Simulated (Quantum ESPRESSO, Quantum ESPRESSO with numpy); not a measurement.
## CaC2: polar coupling, polarons and model mobilities

Wanted: Fröhlich constants, polaron energies and a first estimate of mobilities in CaC2. The cell was relaxed beforehand at this level; its volume lies 8.4 % under that of the starting entry.

Program: Quantum ESPRESSO 7.5. Level of theory: DFT LDA, scalar-relativistic, plane waves, PseudoDojo norm-conserving pseudopotentials. Results are calculated unless marked as measured.

### 1. The starting structure

It takes space group R-3m (No. 166, trigonal). Conventional cell: a = 3.769 Å, b = 3.769 Å, c = 11.566 Å, α = 90.00°, β = 90.00°, γ = 120.00°. Nearest to Ca lie 6 C at 2.54 Å. Nearest to C lie 1 C at 1.25 Å and 3 Ca at 2.54 Å. Farther neighbours are not listed.

### 2. Ground state

The self-consistent density of the unstrained cell, on which its band runs build.

The input, scf.in:

```
&control
   calculation = 'scf'
   prefix = 'x'
   outdir = './tmp'
   pseudo_dir = './pseudo'
   tprnfor = .true.
   tstress = .true.
/
&system
   ibrav = 0
   nat = 3
   ntyp = 2
   ecutwfc = 82.0
   occupations = 'fixed'
   nbnd = 11
/
&electrons
   conv_thr = 1.0d-12
   mixing_beta = 0.7
   electron_maxstep = 100
/
ATOMIC_SPECIES
 Ca     40.0780  Ca.upf
 C      12.0110  C.upf
CELL_PARAMETERS angstrom
     1.884351770    1.087931001    3.855343694
    -1.884351770    1.087931001    3.855343694
     0.000000000   -2.175862003    3.855343694
ATOMIC_POSITIONS crystal
 Ca     0.000000000   0.000000000   0.000000000
 C      0.553925699   0.553925699   0.553925699
 C      0.446074301   0.446074301   0.446074301
K_POINTS automatic
 6 6 6 0 0 0
```

The run is started by

```console
> OMP_NUM_THREADS=1 mpirun -n 4 pw.x -nk 4 -in scf.in > scf.out
```

Log:

```text
Program PWSCF v.7.5

     This program is part of the open-source Quantum ESPRESSO suite
     for quantum simulation of materials; please cite
         "P. Giannozzi et al., J. Phys.:Condens. Matter 21 395502 (2009);
         "P. Giannozzi et al., J. Phys.:Condens. Matter 29 465901 (2017);
         "P. Giannozzi et al., J. Chem. Phys. 152 154105 (2020);
     in publications or presentations arising from this work. More details at

     Message from routine setup:
[...]
Total force =     0.000030     Total SCF correction =     0.000000

     Computing stress (Cartesian axis) and pressure

          total   stress  (Ry/bohr**3)                   (kbar)     P=       -0.41
  -0.00000280  -0.00000000  -0.00000000           -0.41       -0.00       -0.00
  -0.00000000  -0.00000280  -0.00000000           -0.00       -0.41       -0.00
   0.00000000  -0.00000000  -0.00000280            0.00       -0.00       -0.41

     Writing all to output data dir ./tmp/x.save/ :
     XML data file, charge density, pseudopotentials, collected wavefunctions

   JOB DONE.
[key lines of the parts left out:]
!    total energy              =    -101.44843628 Ry
convergence has been achieved in  12 iterations
```

Run time: 15 s. Hardware: 4 MPI ranks of Arm Neoverse V1, shared host; peak memory 0.08 GiB; 59 s of CPU time.

Numbers from this step:

```
free energy                  : -1380.2763 eV
energy per atom              : -460.0921 eV
volume per atom              : 15.81 Å³
pressure                     : -0.04100 GPa
gap on the ground-state mesh : 2.393 eV
```

At this level the gap is 2.39 eV on the k-mesh of the self-consistent run, which can miss the band edges.

### 3. Curvature at the band edges

Central differences along 13 directions give the curvature at each extremum. Two step lengths are used, which the caption names.

The input, bands.in:

```
&control
  verbosity = 'high'
   calculation = 'bands'
   prefix = 'x'
   outdir = './tmp'
   pseudo_dir = './pseudo'
/
&system
  nbnd = 18
   ibrav = 0
   nat = 3
   ntyp = 2
   ecutwfc = 82.0
   occupations = 'fixed'
/
&electrons
  diago_full_acc = .true.
  diago_thr_init = 1.0d-9
   conv_thr = 1.0d-12
   mixing_beta = 0.7
   electron_maxstep = 100
/
ATOMIC_SPECIES
 Ca     40.0780  Ca.upf
 C      12.0110  C.upf
CELL_PARAMETERS angstrom
     1.884351770    1.087931001    3.855343694
    -1.884351770    1.087931001    3.855343694
     0.000000000   -2.175862003    3.855343694
ATOMIC_POSITIONS crystal
 Ca     0.000000000   0.000000000   0.000000000
 C      0.553925699   0.553925699   0.553925699
 C      0.446074301   0.446074301   0.446074301
K_POINTS crystal
 159
   0.000000000 -0.500000000 -0.500000000 1
   0.011996156 -0.511996156 -0.500000000 1
   0.006925984 -0.493074016 -0.513851968 1
   0.024543880 -0.475456120 -0.475456120 1
   0.013379973 -0.503585153 -0.509794820 1
   0.003585153 -0.513379973 -0.490205180 1
   0.025837707 -0.491127419 -0.482644856 1
  -0.008872581 -0.525837707 -0.517355144 1
      [... 151 more points cut here ...]
```

The run is started by

```console
> OMP_NUM_THREADS=1 mpirun -n 4 pw.x -nk 4 -in bands.in > bands.out
```

Log:

```text
[banner, memory and clock lines left out]
Program PWSCF v.7.5

     Atomic positions and unit cell read from directory:
     ./tmp/x.save/

     Message from routine setup:
     using ibrav=0 with symmetry is DISCOURAGED, use correct ibrav instead

     G-vector sticks info

     bravais-lattice index     =            0
     lattice parameter (alat)  =       8.3658  a.u.
     unit-cell volume          =     320.0179 (a.u.)^3
     number of atoms/cell      =            3
     number of atomic types    =            2
     number of electrons       =        18.00
[...]
-33.5888 -15.0075 -14.9459 -14.8398  -7.4789   1.1364   2.5330   3.3202
[...]
15.3407  16.5298

          k = 0.5873 0.3673-0.3828 (  4019 PWs)   bands (ev):

[...]
15.3422  16.5305

          k = 0.5873 0.3391-0.3546 (  4019 PWs)   bands (ev):

[...]
15.3236  16.4933

     [... levels at further points cut ...]
          k = 0.0325-0.0325-0.6067 (  4030 PWs)   bands (ev):

   -33.6069 -15.0396 -14.7872 -14.7853  -7.4772  -0.4902   3.1197   3.1378
     4.8168  10.3751  10.7154  10.8295  10.9234  11.1864  11.4709  12.5096
    12.6728  15.6174

     XML data file, pseudopotentials, collected wavefunctions
```

The job ended after 55 s (4 MPI ranks; peak memory 0.08 GiB; 3.7 min of CPU time).

This step gave:

```yaml
gap: 2.393 eV
least_direct_gap_at_the_extrema: 3.788 eV
```

Principal masses from central differences at 0.008 and 0.03 1/Å; none where several bands meet, where no mass tensor could be fitted or where the gap at the point is too small for a parabola; 0.04 and 0.08 1/Å away from Γ, extrapolated to zero step, since the plane-wave count jumps with k. Band extrema:

```
      band  point   k1    k2    k3  valleys in the zone  degeneracy  E - E_VBM (eV)  direct gap there (eV)  m1 (m_e)  m2 (m_e)  m3 (m_e)  DOS mass of one valley (m_e)  conductivity mass (m_e)  non-parabolicity (1/eV)
conduction      F    0  -0.5   0.5                    3           1           2.393                  3.837     0.623     0.802      1.11                         0.822                      0.8                        -
conduction      Γ    0     0     0                    1           2           2.881                  3.788         -         -         -                             -                        -                        -
   valence      T  0.5   0.5  -0.5                    1           1               0                  5.716     0.583      1.47      1.47                          1.08                    0.974                        -
```

The refined gap is 2.393 eV, within a few meV of the value on the ground-state mesh.

### 4. Deformation potentials

Levels of different cells share no zero. Differences between bands need none; single edges are taken against the potential at the nuclei and a deep semicore band.

This step: DFT LDA, scalar-relativistic, plane waves, PseudoDojo norm-conserving pseudopotentials (Quantum ESPRESSO with numpy post-processing).

This step gave:

* modulus for uniform scaling (Voigt): 66.8 GPa
* conduction volume potential: 4.811 eV, from the deepest semicore band
* valence volume potential: 2.809 eV, from the deepest semicore band
* longitudinal constants: 115.6, 115.6, 114.6 GPa, along x, y and z of the run's Cartesian frame, ions relaxed
* effective acoustic potentials: 4.71, 3.53 eV, electrons and holes, as the scattering model takes them: the volume part, with a shear part where a uniaxial potential or b and d were obtained; below cubic symmetry the r.m.s. over the strain directions that were run, each counted once
* bulk modulus: 66.8 GPa
* volume deformation potential of the gap: 2.002 eV, dE_gap/dlnV
* pressure coefficient of the gap: -29.5 meV/GPa

Central differences at +-0.01; hydro per unit volume strain; mean over a degenerate set; potential at the nuclei: smooth potential under a Gaussian of 0.2 Å, mean over atoms; neither reference gives absolute potentials. Deformation, by row:

```
strain        band  point  kx (Å⁻¹)  ky (Å⁻¹)  kz (Å⁻¹)  dE/d(strain), from the electrostatic potential at the nuclei (eV)  the same from the deepest semicore band (eV)  lowest branch less the mean (eV)  highest branch less the mean (eV)
 hydro  conduction      F    -0.834    -0.481     0.543                                                              2.533                                         4.811                                 -                                  -
 hydro  conduction      Γ         0         0         0                                                              3.169                                         5.446                                 0                                  0
 hydro     valence      T         0         0    -0.815                                                              0.531                                         2.809                                 -                                  -
    xx  conduction      F    -0.834    -0.481     0.543                                                              3.847                                         6.043                                 -                                  -
    xx  conduction      F         0     0.963     0.543                                                              5.097                                         7.293                                 -                                  -
    xx  conduction      Γ         0         0         0                                                              2.072                                         4.268                            -2.626                              2.626
    xx     valence      T         0         0    -0.815                                                              2.631                                         4.827                                 -                                  -
    zz  conduction      F    -0.834    -0.481     0.543                                                             -0.927                                          1.51                                 -                                  -
    zz  conduction      Γ         0         0         0                                                              5.345                                         7.781                                 0                                  0
    zz     valence      T         0         0    -0.815                                                             -3.681                                        -1.244                                 -                                  -
```

One per cent more volume, by uniform scaling, moves the gap of 2.39 eV by +20 meV.

### 5. Zone-centre phonons and dielectric response

The response to fields and displacements at Γ gives ε∞, the Born charges and the optical modes.

This step: DFT LDA, scalar-relativistic, plane waves, PseudoDojo norm-conserving pseudopotentials (Quantum ESPRESSO 7.5).

The input, ph.in:

```
phonons
&inputph
   prefix = 'x'
   outdir = './tmp'
   fildyn = 'g.dyn'
   tr2_ph = 1.0d-16
   epsil = .true.
/
0.000000000 0.000000000 0.000000000
```

scf.in is that of step 2.

The run is started by

```console
> OMP_NUM_THREADS=1 mpirun -n 4 ph.x -nk 4 -in ph.in > ph.out
```

Log:

```text
[banner, memory and clock lines left out]
Program PHONON v.7.5

     ./tmp/x.save/

     IMPORTANT: XC functional enforced from input :
     Exchange-correlation= PW
                           (   1   4   0   0   0   0   0)
     Any further DFT definition will be discarded
     Please, verify this is what you really want

     G-vector sticks info

     Reading collected, re-writing distributed wavefunctions in ./tmp/

     Number and degeneracy of irreps per q-point
       N         xq(1)         xq(2)         xq(3)   N irreps
[...]
freq (    8) =       8.725906 [THz] =     291.064883 [cm-1]
     freq (    9) =      57.794916 [THz] =    1927.830873 [cm-1]
 **************************************************************************

     Mode symmetry, D_3d (-3m)  point group:

     freq (   1-   2) =         -2.4  [cm-1]   --> E_u  L_3'       I
     freq (   3-   3) =          3.5  [cm-1]   --> A_2u L_2'       I
     freq (   4-   4) =        243.3  [cm-1]   --> A_2u L_2'       I
     freq (   5-   6) =        267.7  [cm-1]   --> E_g  L_3        R
     freq (   7-   8) =        291.1  [cm-1]   --> E_u  L_3'       I
     freq (   9-   9) =       1927.8  [cm-1]   --> A_1g L_1        R
```

Elapsed: 5.3 min, on 4 MPI ranks; peak memory 0.14 GiB.

ε∞:

```
3.60 0.00 0.00
0.00 3.60 0.00
0.00 0.00 4.84
```

Born charge (rows field, columns displacement), before the sum rule (e), principal values of the symmetric part by kind of site:

```
atom  atoms with these values    low  middle   high   mean
 Ca1                        1   2.32    2.32   2.45   2.36
  C2                        2  -1.22   -1.16  -1.16  -1.18
```

In full for C2:

```
-1.16  0.00  0.00
 0.00 -1.16  0.00
 0.00  0.00 -1.22
```

Normalised displacements of the dynamical-matrix file; no sum rule. Modes at Γ, with each element's share of the kinetic energy:

```
mode  frequency (cm⁻¹)     symmetry  Ca %  C %
   1              -2.4   E_u L_3' I    63   37
   2              -2.4   E_u L_3' I    63   37
   3               3.5  A_2u L_2' I    63   37
   4             243.3  A_2u L_2' I    37   63
   5             267.7    E_g L_3 R     0  100
   6             267.7    E_g L_3 R     0  100
   7             291.1   E_u L_3' I    37   63
   8             291.1   E_u L_3' I    37   63
   9            1927.8   A_1g L_1 R     0  100
```

Displacements in mode 4 (243.3 cm⁻¹), the largest set to 1:
```
Ca1  0.00  0.00 -0.60
C2   0.00  0.00  1.00
C3   0.00  0.00  1.00
```

Displacements in mode 9 (1927.8 cm⁻¹), the largest set to 1:
```
Ca1  0.00  0.00  0.00
C2   0.00  0.00 -1.00
C3   0.00  0.00  1.00
```

The principal values of the ε∞ are 3.60, 3.60 and 4.84. Mean Born charge (rows field, columns displacement), before the sum rule: Ca1 2.36, C2 -1.18 e.

### 6. dynmat.x

The dynamical matrix is diagonalised with the sum rule, and the modes' dipoles give the ionic part of the static constant.

The input, dynmat.in:

```
&input
   fildyn = 'g.dyn'
   asr = 'simple'
   fileig = 'dynmat.eig'
   lperm = .true.
/
```

The run is started by

```console
> dynmat.x -in dynmat.in > dynmat.out
```

Log:

```text
[banner, memory and clock lines left out]
Program DYNMAT v.7.5

     Reading Dynamical Matrix from file g.dyn
     ...Force constants read
     ...epsilon and Z* read
     A direction for q was not specified:TO-LO splitting will be absent

     Polarizability (A^3 units)
     multiply by 0.498980 for Clausius-Mossotti correction
         9.805425   -0.000000   -0.000000
        -0.000000    9.805425    0.000000
        -0.000000    0.000000   14.491309

     IR activities are in (D/A)^2/amu units

# mode   [cm-1]    [THz]      IR
    1     -0.00   -0.0000    0.0000
[...]
... with zone-center polar mode contributions
[...]
-0.000000    7.972755   -0.000000
        -0.000000   -0.000000   11.841941

00     0.000000   0.000000   )
 (  0.651030   0.000000     0.004725   0.000000    -0.000000   0.000000   )
 (  0.651030   0.000000     0.004725   0.000000     0.000000   0.000000   )
     freq (    9) =      57.794802 [THz] =    1927.827069 [cm-1]
 ( -0.000000   0.000000     0.000000   0.000000    -0.000000   0.000000   )
 ( -0.000000   0.000000     0.000000   0.000000    -0.707107   0.000000   )
 (  0.000000   0.000000    -0.000000   0.000000     0.707107   0.000000   )
 **************************************************************************
```

Run time: 0.46 s. Hardware: 1 thread; peak memory 0.14 GiB.

Unit eigenvectors of the mass-weighted matrix after the sum rule; no LO-TO term. Modes at Γ, with each element's share of the kinetic energy:

```
mode  frequency (cm⁻¹)     symmetry  Ca %  C %
   1               0.0   E_u L_3' I    63   37
   2               0.0   E_u L_3' I    63   37
   3               0.0  A_2u L_2' I    63   37
   4             243.3  A_2u L_2' I    37   63
   5             267.7    E_g L_3 R     0  100
   6             267.7    E_g L_3 R     0  100
   7             291.1   E_u L_3' I    37   63
   8             291.1   E_u L_3' I    37   63
   9            1927.8   A_1g L_1 R     0  100
```

Each mode apart, no LO-TO term. Infrared lines, with heights relative to the strongest:

```
position (cm⁻¹)  lines merged        label  IR intensity, relative
            243             1  A_2u L_2' I                      56
            268             2    E_g L_3 R                     0.0
            291             2   E_u L_3' I                     100
           1928             1   A_1g L_1 R                     0.0
```

ε₀ (ions relaxed, fixed cell):

```
 7.97  0.00  0.00
 0.00  7.97  0.00
 0.00  0.00 11.84
```

The highest mode in this list at Γ, 1927.8 cm⁻¹, is mostly motion of C (100 % of the kinetic energy). The strongest infrared line lies at 291 cm⁻¹ (E_u L_3' I), followed by 243 (A_2u L_2' I).

### 7. Zone-centre modes with the field of longitudinal waves

The input, dynmat.in:

```
&input
   fildyn = 'g.dyn'
   asr = 'simple'
   fileig = 'dynmat.eig'
   q(1) = 1.0
   q(2) = 0.0
   q(3) = 0.0
/
```

The run is started by

```console
> dynmat.x -in dynmat.in > dynmat.out
```

Log:

```text
[banner, memory and clock lines left out]
Program DYNMAT v.7.5

     Reading Dynamical Matrix from file g.dyn
     ...Force constants read
     ...epsilon and Z* read

     Polarizability (A^3 units)
     multiply by 0.498980 for Clausius-Mossotti correction
         9.805425   -0.000000   -0.000000
        -0.000000    9.805425    0.000000
        -0.000000    0.000000   14.491309

     IR activities are in (D/A)^2/amu units

# mode   [cm-1]    [THz]      IR
    1     -0.00   -0.0000    0.0000
    2      0.00    0.0000    0.0000
    3      0.00    0.0000    0.0000
[...]
freq (    7) =       8.726349 [THz] =     291.079654 [cm-1]
 ( -0.000000   0.000000    -0.390225   0.000000     0.000000   0.000000   )
 (  0.000000   0.000000     0.651047   0.000000    -0.000000   0.000000   )
 ( -0.000000   0.000000     0.651047   0.000000    -0.000000   0.000000   )
     freq (    8) =      12.989270 [THz] =     433.275401 [cm-1]
[...]
freq (    9) =      57.794802 [THz] =    1927.827069 [cm-1]
[...]
(  0.000000   0.000000    -0.000000   0.000000    -0.707107   0.000000   )
 (  0.000000   0.000000     0.000000   0.000000     0.707107   0.000000   )
 **************************************************************************
```

It took 0.46 s on 1 thread; peak memory 0.14 GiB.

### 8. Zone-centre modes with the field of longitudinal waves

The input, dynmat.in:

```
&input
   fildyn = 'g.dyn'
   asr = 'simple'
   fileig = 'dynmat.eig'
   q(1) = 0.0
   q(2) = 0.0
   q(3) = 1.0
/
```

The run is started by

```console
> dynmat.x -in dynmat.in > dynmat.out
```

Log:

```text
[banner, memory and clock lines left out]
Program DYNMAT v.7.5

     Reading Dynamical Matrix from file g.dyn
     ...Force constants read
     ...epsilon and Z* read

     Polarizability (A^3 units)
     multiply by 0.498980 for Clausius-Mossotti correction
         9.805425   -0.000000   -0.000000
        -0.000000    9.805425    0.000000
        -0.000000    0.000000   14.491309

     IR activities are in (D/A)^2/amu units

# mode   [cm-1]    [THz]      IR
    1     -0.00   -0.0000    0.0000
    2      0.00    0.0000    0.0000
    3      0.00    0.0000    0.0000
[...]
freq (    7) =       8.726349 [THz] =     291.079654 [cm-1]
 ( -0.000001   0.000000    -0.390225   0.000000    -0.000000   0.000000   )
 (  0.000001   0.000000     0.651047   0.000000     0.000000   0.000000   )
 (  0.000001   0.000000     0.651047   0.000000     0.000000   0.000000   )
     freq (    8) =      11.408632 [THz] =     380.550996 [cm-1]
[...]
freq (    9) =      57.794802 [THz] =    1927.827069 [cm-1]
[...]
( -0.000000   0.000000    -0.000000   0.000000    -0.707107   0.000000   )
 (  0.000000   0.000000     0.000000   0.000000     0.707107   0.000000   )
 **************************************************************************
```

The job ended after 0.47 s (1 thread; peak memory 0.14 GiB).

[end of part 1 of 2]

[Launcher and loader lines and one remark on files are left out of these logs.]

[Logs are printed without paths, hosts, clocks, repeated set-up lines and the standing remarks that a program may print on its own settings, such as how far it seeks lower states.]

[Hosts, paths, dates, database ids (printed as entryN), source tags and the programs' standing remarks are cut or masked in the printed files.]
